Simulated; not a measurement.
# Starting-point dependence of the GW gap of SnS2 (P6_3mc)

Aim: G0W0 for SnS2 (P6_3mc) on several starting functionals, at one mesh, band count and screening cutoff.

Main program and level: unnamed code; G0W0 on several functionals, plane waves, PAW.

Report form: the programs' logs are mostly left out.

In doubt: masses and optical values from hybrid runs of this build are listed as unsure (steps 3, 4), which bears on the screening that GW takes from such a start.

### 1. Set-up

The structure is hexagonal, space group P6_3mc (No. 186). The conventional cell has a = 3.676 Å, b = 3.676 Å, c = 12.339 Å, α = 90.00°, β = 90.00°, γ = 120.00°. Sn has 6 S at 2.58 Å nearest. Nearest to S lie 3 Sn at 2.58 Å. S has 3 Sn at 2.58 Å nearest. Farther neighbours and most contacts between anions are not listed.

Structure file:

```cif
data_structure
_symmetry_space_group_name_H-M 'P 1'
_symmetry_Int_Tables_number 1
_cell_length_a 3.6758
_cell_length_b 3.6758
_cell_length_c 12.3389
_cell_angle_alpha 90.000
_cell_angle_beta 90.000
_cell_angle_gamma 120.000
_cell_volume 144.39
loop_
_atom_site_label
_atom_site_type_symbol
_atom_site_fract_x
_atom_site_fract_y
_atom_site_fract_z
_atom_site_occupancy
Sn1 Sn 0.33333 0.66667 0.62501 1
Sn2 Sn 0.66667 0.33333 0.12501 1
S3 S 0.66667 0.33333 0.74340 1
S4 S 0.33333 0.66667 0.24340 1
S5 S 0.00000 0.00000 0.00659 1
S6 S 0.00000 0.00000 0.50659 1
```

The cell and positions are those that the Materials Project relaxed with its own functionals (PBE, PBE+U or r2SCAN), kept fixed. This is not the form that SnS2 usually takes at ambient conditions.

### 2. G0W0 on LDA

G0W0 replaces the xc potential by the self-energy, built once from these orbitals. Only a window of levels is corrected, while the sums run over the empty bands that the input names. This step takes PAW set soft_1 files.

This step: G0W0 on LDA, plane waves, PAW; PAW set soft_1.

File input.yaml:

```yaml
crystal:
  lattice:
    - [3.6758468805, 0.0, 0.0]
    - [-1.8379234402, 3.1833767789, 0.0]
    - [0.0, 0.0, 12.33894862]
  atoms:
    - { symbol: Sn, position: [0.33333333, 0.66666667, 0.62501007] }
    - { symbol: Sn, position: [0.66666667, 0.33333333, 0.12501007] }
    - { symbol: S, position: [0.66666667, 0.33333333, 0.74340412] }
    - { symbol: S, position: [0.33333333, 0.66666667, 0.24340412] }
    - { symbol: S, position: [0.0, 0.0, 0.00658781] }
    - { symbol: S, position: [0.0, 0.0, 0.50658781] }
kpoints:
  mp_grid: { grid: [6, 6, 2] }
hamiltonian:
  xc: lda
  pseudopotentials: { kind: paw, paw: { folder: soft_1 }, xc_functional: pbe }
scf:
  occupations: { method: fixed }
gw:
  n_empty_bands: 497
  ecut_chi: 132
  qp_bands: [v2, c2]
  qp_kpoints: band_edges
  screening: { model: contour_deformation }
```

Started as:

```console
dft run input.yaml --threads 4 --pin off --max-ram 138240MiB --backend cuda --events-out ev --progress --plain --runs-dir out --devices 1 --max-vram 26GiB
```

Wall time 30 s (1 × NVIDIA H100 80GB HBM3 (shared by 3 runs) with 4 threads of AMD EPYC 7R13 (Zen 3), shared host); peak memory 2 GiB.

Numbers from this step:

| Item | Value |
| --- | --- |
| bands summed | 523 |
| RPA ε∞ on this mesh (eigenvalues) | 5.082, 8.589, 8.589 |
| plane waves in the screening matrix | 497 |
| q-points in the mesh | 72 |
| G0W0 gap on the mesh | 2.150 eV |
| k of the valence top | 0, 0.1667, 0 |
| k of the conduction bottom | 0, -0.5, 0 |
| starting gap on the mesh | 1.229 eV |
| Z at the valence top | 0.7325 |
| Z at the conduction bottom | 0.7707 |
| least direct G0W0 gap on the computed points | 2.373 eV |

The gap on the mesh goes from 1.23 eV to 2.15 eV, a correction of +0.92 eV. Between the two edge states, bare exchange in place of the xc potential would open the gap by 6.00 eV, and correlation takes back 5.09 eV.

### 3. G0W0 on HSE06

The same correction from a different start measures what one shot leaves open.

This step: G0W0 on HSE06, plane waves, PAW; PAW set soft_1.

input.yaml: that of step 2 with these lines changed.

```diff
@@ -15,4 +15,4 @@
 hamiltonian:
-  xc: lda
-  pseudopotentials: { kind: paw, paw: { folder: soft_1 }, xc_functional: pbe }
+  xc: hse06
+  pseudopotentials: { kind: paw, paw: { folder: soft_1 } }
 scf:
```

The job ended after 65 s (1 × NVIDIA H100 80GB HBM3 (shared by 3 runs) with 4 threads; peak memory 2.2 GiB; 86 s of CPU time).

Numbers from this step:

```yaml
bands_summed: 523
rpa_eps_infinity_on_this_mesh_eigenvalues: 3.763, 6.064, 6.064
plane_waves_in_the_screening_matrix: 497
q_points_in_the_mesh: 72
g0w0_gap_on_the_mesh: 2.658 eV
k_of_the_valence_top: 0, 0.1667, 0
k_of_the_conduction_bottom: 0, -0.5, 0
starting_gap_on_the_mesh: 2.244 eV
z_at_the_valence_top: 0.7725
z_at_the_conduction_bottom: 0.8068
least_direct_g0w0_gap_on_the_computed_points: 2.891 eV
```

Against the run with 6×6×2 mesh, 497 empty bands, screening to 132 eV, PAW set soft_1 files on LDA, the gap moves by +0.51 eV, while the start moved by +1.01 eV.

### 4. G0W0 on PBE0

This step: G0W0 on PBE0, plane waves, PAW; PAW set soft_1.

input.yaml: that of step 3 with these lines changed.

```diff
@@ -15,3 +15,3 @@
 hamiltonian:
-  xc: hse06
+  xc: pbe0
   pseudopotentials: { kind: paw, paw: { folder: soft_1 } }
```

The job ended after 81 s (1 × NVIDIA H100 80GB HBM3 (shared by 3 runs) with 4 threads; peak memory 2.2 GiB).

This step gave:

| Item | Value |
| --- | --- |
| bands summed | 523 |
| RPA ε∞ on this mesh (eigenvalues) | 3.519, 5.479, 5.479 |
| plane waves in the screening matrix | 497 |
| G0W0 gap on the mesh | 2.832 eV |
| k of the valence top | 0, 0.1667, 0 |
| k of the conduction bottom | 0, -0.5, 0 |
| starting gap on the mesh | 2.935 eV |
| least direct G0W0 gap on the computed points | 3.069 eV |

Against the run with 6×6×2 mesh, 497 empty bands, screening to 132 eV, PAW set soft_1 files on HSE06, the gap moves by +0.17 eV, while the start moved by +0.69 eV.

### 5. The starts together

All on the 6×6×2 mesh with 497 empty bands and screening to 132 eV. Times are wall times on 1 × NVIDIA H100 80GB HBM3 (shared by 3 runs) with 4 threads of AMD EPYC 7R13 (Zen 3), shared host, good to a factor of about two.

```csv
start,starting gap (eV),shift (eV),G0W0 gap (eV),RPA ε∞ (harmonic mean),"Z (valence, conduction)",time
LDA,1.23,+0.92,2.15,6.98,"0.73, 0.77",30 s
HSE06,2.24,+0.41,2.66,5.04,"0.77, 0.81",65 s
PBE0,2.94,−0.10,2.83,4.62,"0.79, 0.82",81 s
```

The parts of the quasiparticle energy at the two band edges (eV; QP = start + Σx + Σc − Vxc):

```csv
run,edge,start,Σx,Σc,Vxc,Z,QP
LDA,valence top,5.39,-18.25,1.72,-16.11,0.73,4.96
LDA,conduction bottom,6.63,-10.41,-3.37,-14.26,0.77,7.12
HSE06,valence top,5.02,-18.32,1.64,-16.45,0.77,4.79
HSE06,conduction bottom,7.27,-10.01,-3.32,-13.51,0.81,7.45
PBE0,valence top,4.66,-18.34,1.54,-16.82,0.79,4.69
PBE0,conduction bottom,7.60,-9.98,-3.26,-13.16,0.82,7.52
```

For a hybrid start, Vxc holds its share of exact exchange.

### 6. What came out

- G0W0@LDA: 2.15 eV (start 1.23 eV)
- G0W0@HSE06: 2.66 eV (start 2.24 eV)
- G0W0@PBE0: 2.83 eV (start 2.94 eV)
- known limits: not at the basis limit; no spin-orbit coupling

**Reading.** The starting gaps span 1.71 eV and the G0W0 gaps 0.68 eV. Between LDA and PBE0, 0.68 eV of the 1.71 eV survives, 40 %. PBE0 screens less than LDA (ε∞ 4.62 against 6.98). Of the 0.68 eV by which its G0W0 gap is higher, the correlation part gives +0.28 eV, and exchange with the one-particle terms, which follow the orbitals, +0.40 eV. On PBE0 the correction is negative: that start lies above its own G0W0 value. The smallest correction, −0.10 eV, is on PBE0, the start nearest to reproducing itself. Bands and cutoff are finite, so the gap is not at the basis limit. The miss can reach some tenths of an eV and take either sign; the mesh is an error of its own. The program warns that the mesh is coarse for exact exchange, which bears on the hybrid start's gap. The many-body steps are scalar-relativistic: spin-orbit coupling is not in them.

[Paths, hosts, dates, memory and timing lines, banners, echoed tables and standing remarks are left out of the program output.]

[Logs are printed without paths, hosts, clocks, repeated set-up lines and the standing remarks that a program may print on its own settings, such as how far it seeks lower states.]

[Runs of the session that timed out or met a known fault of the program may be left out.]

[Cells called generated may have been cut or substituted from an entry of the Crystallography Open Database or the Materials Project.]

[Hosts, paths, dates, database ids (printed as entryN), source tags and the programs' standing remarks are cut or masked in the printed files.]
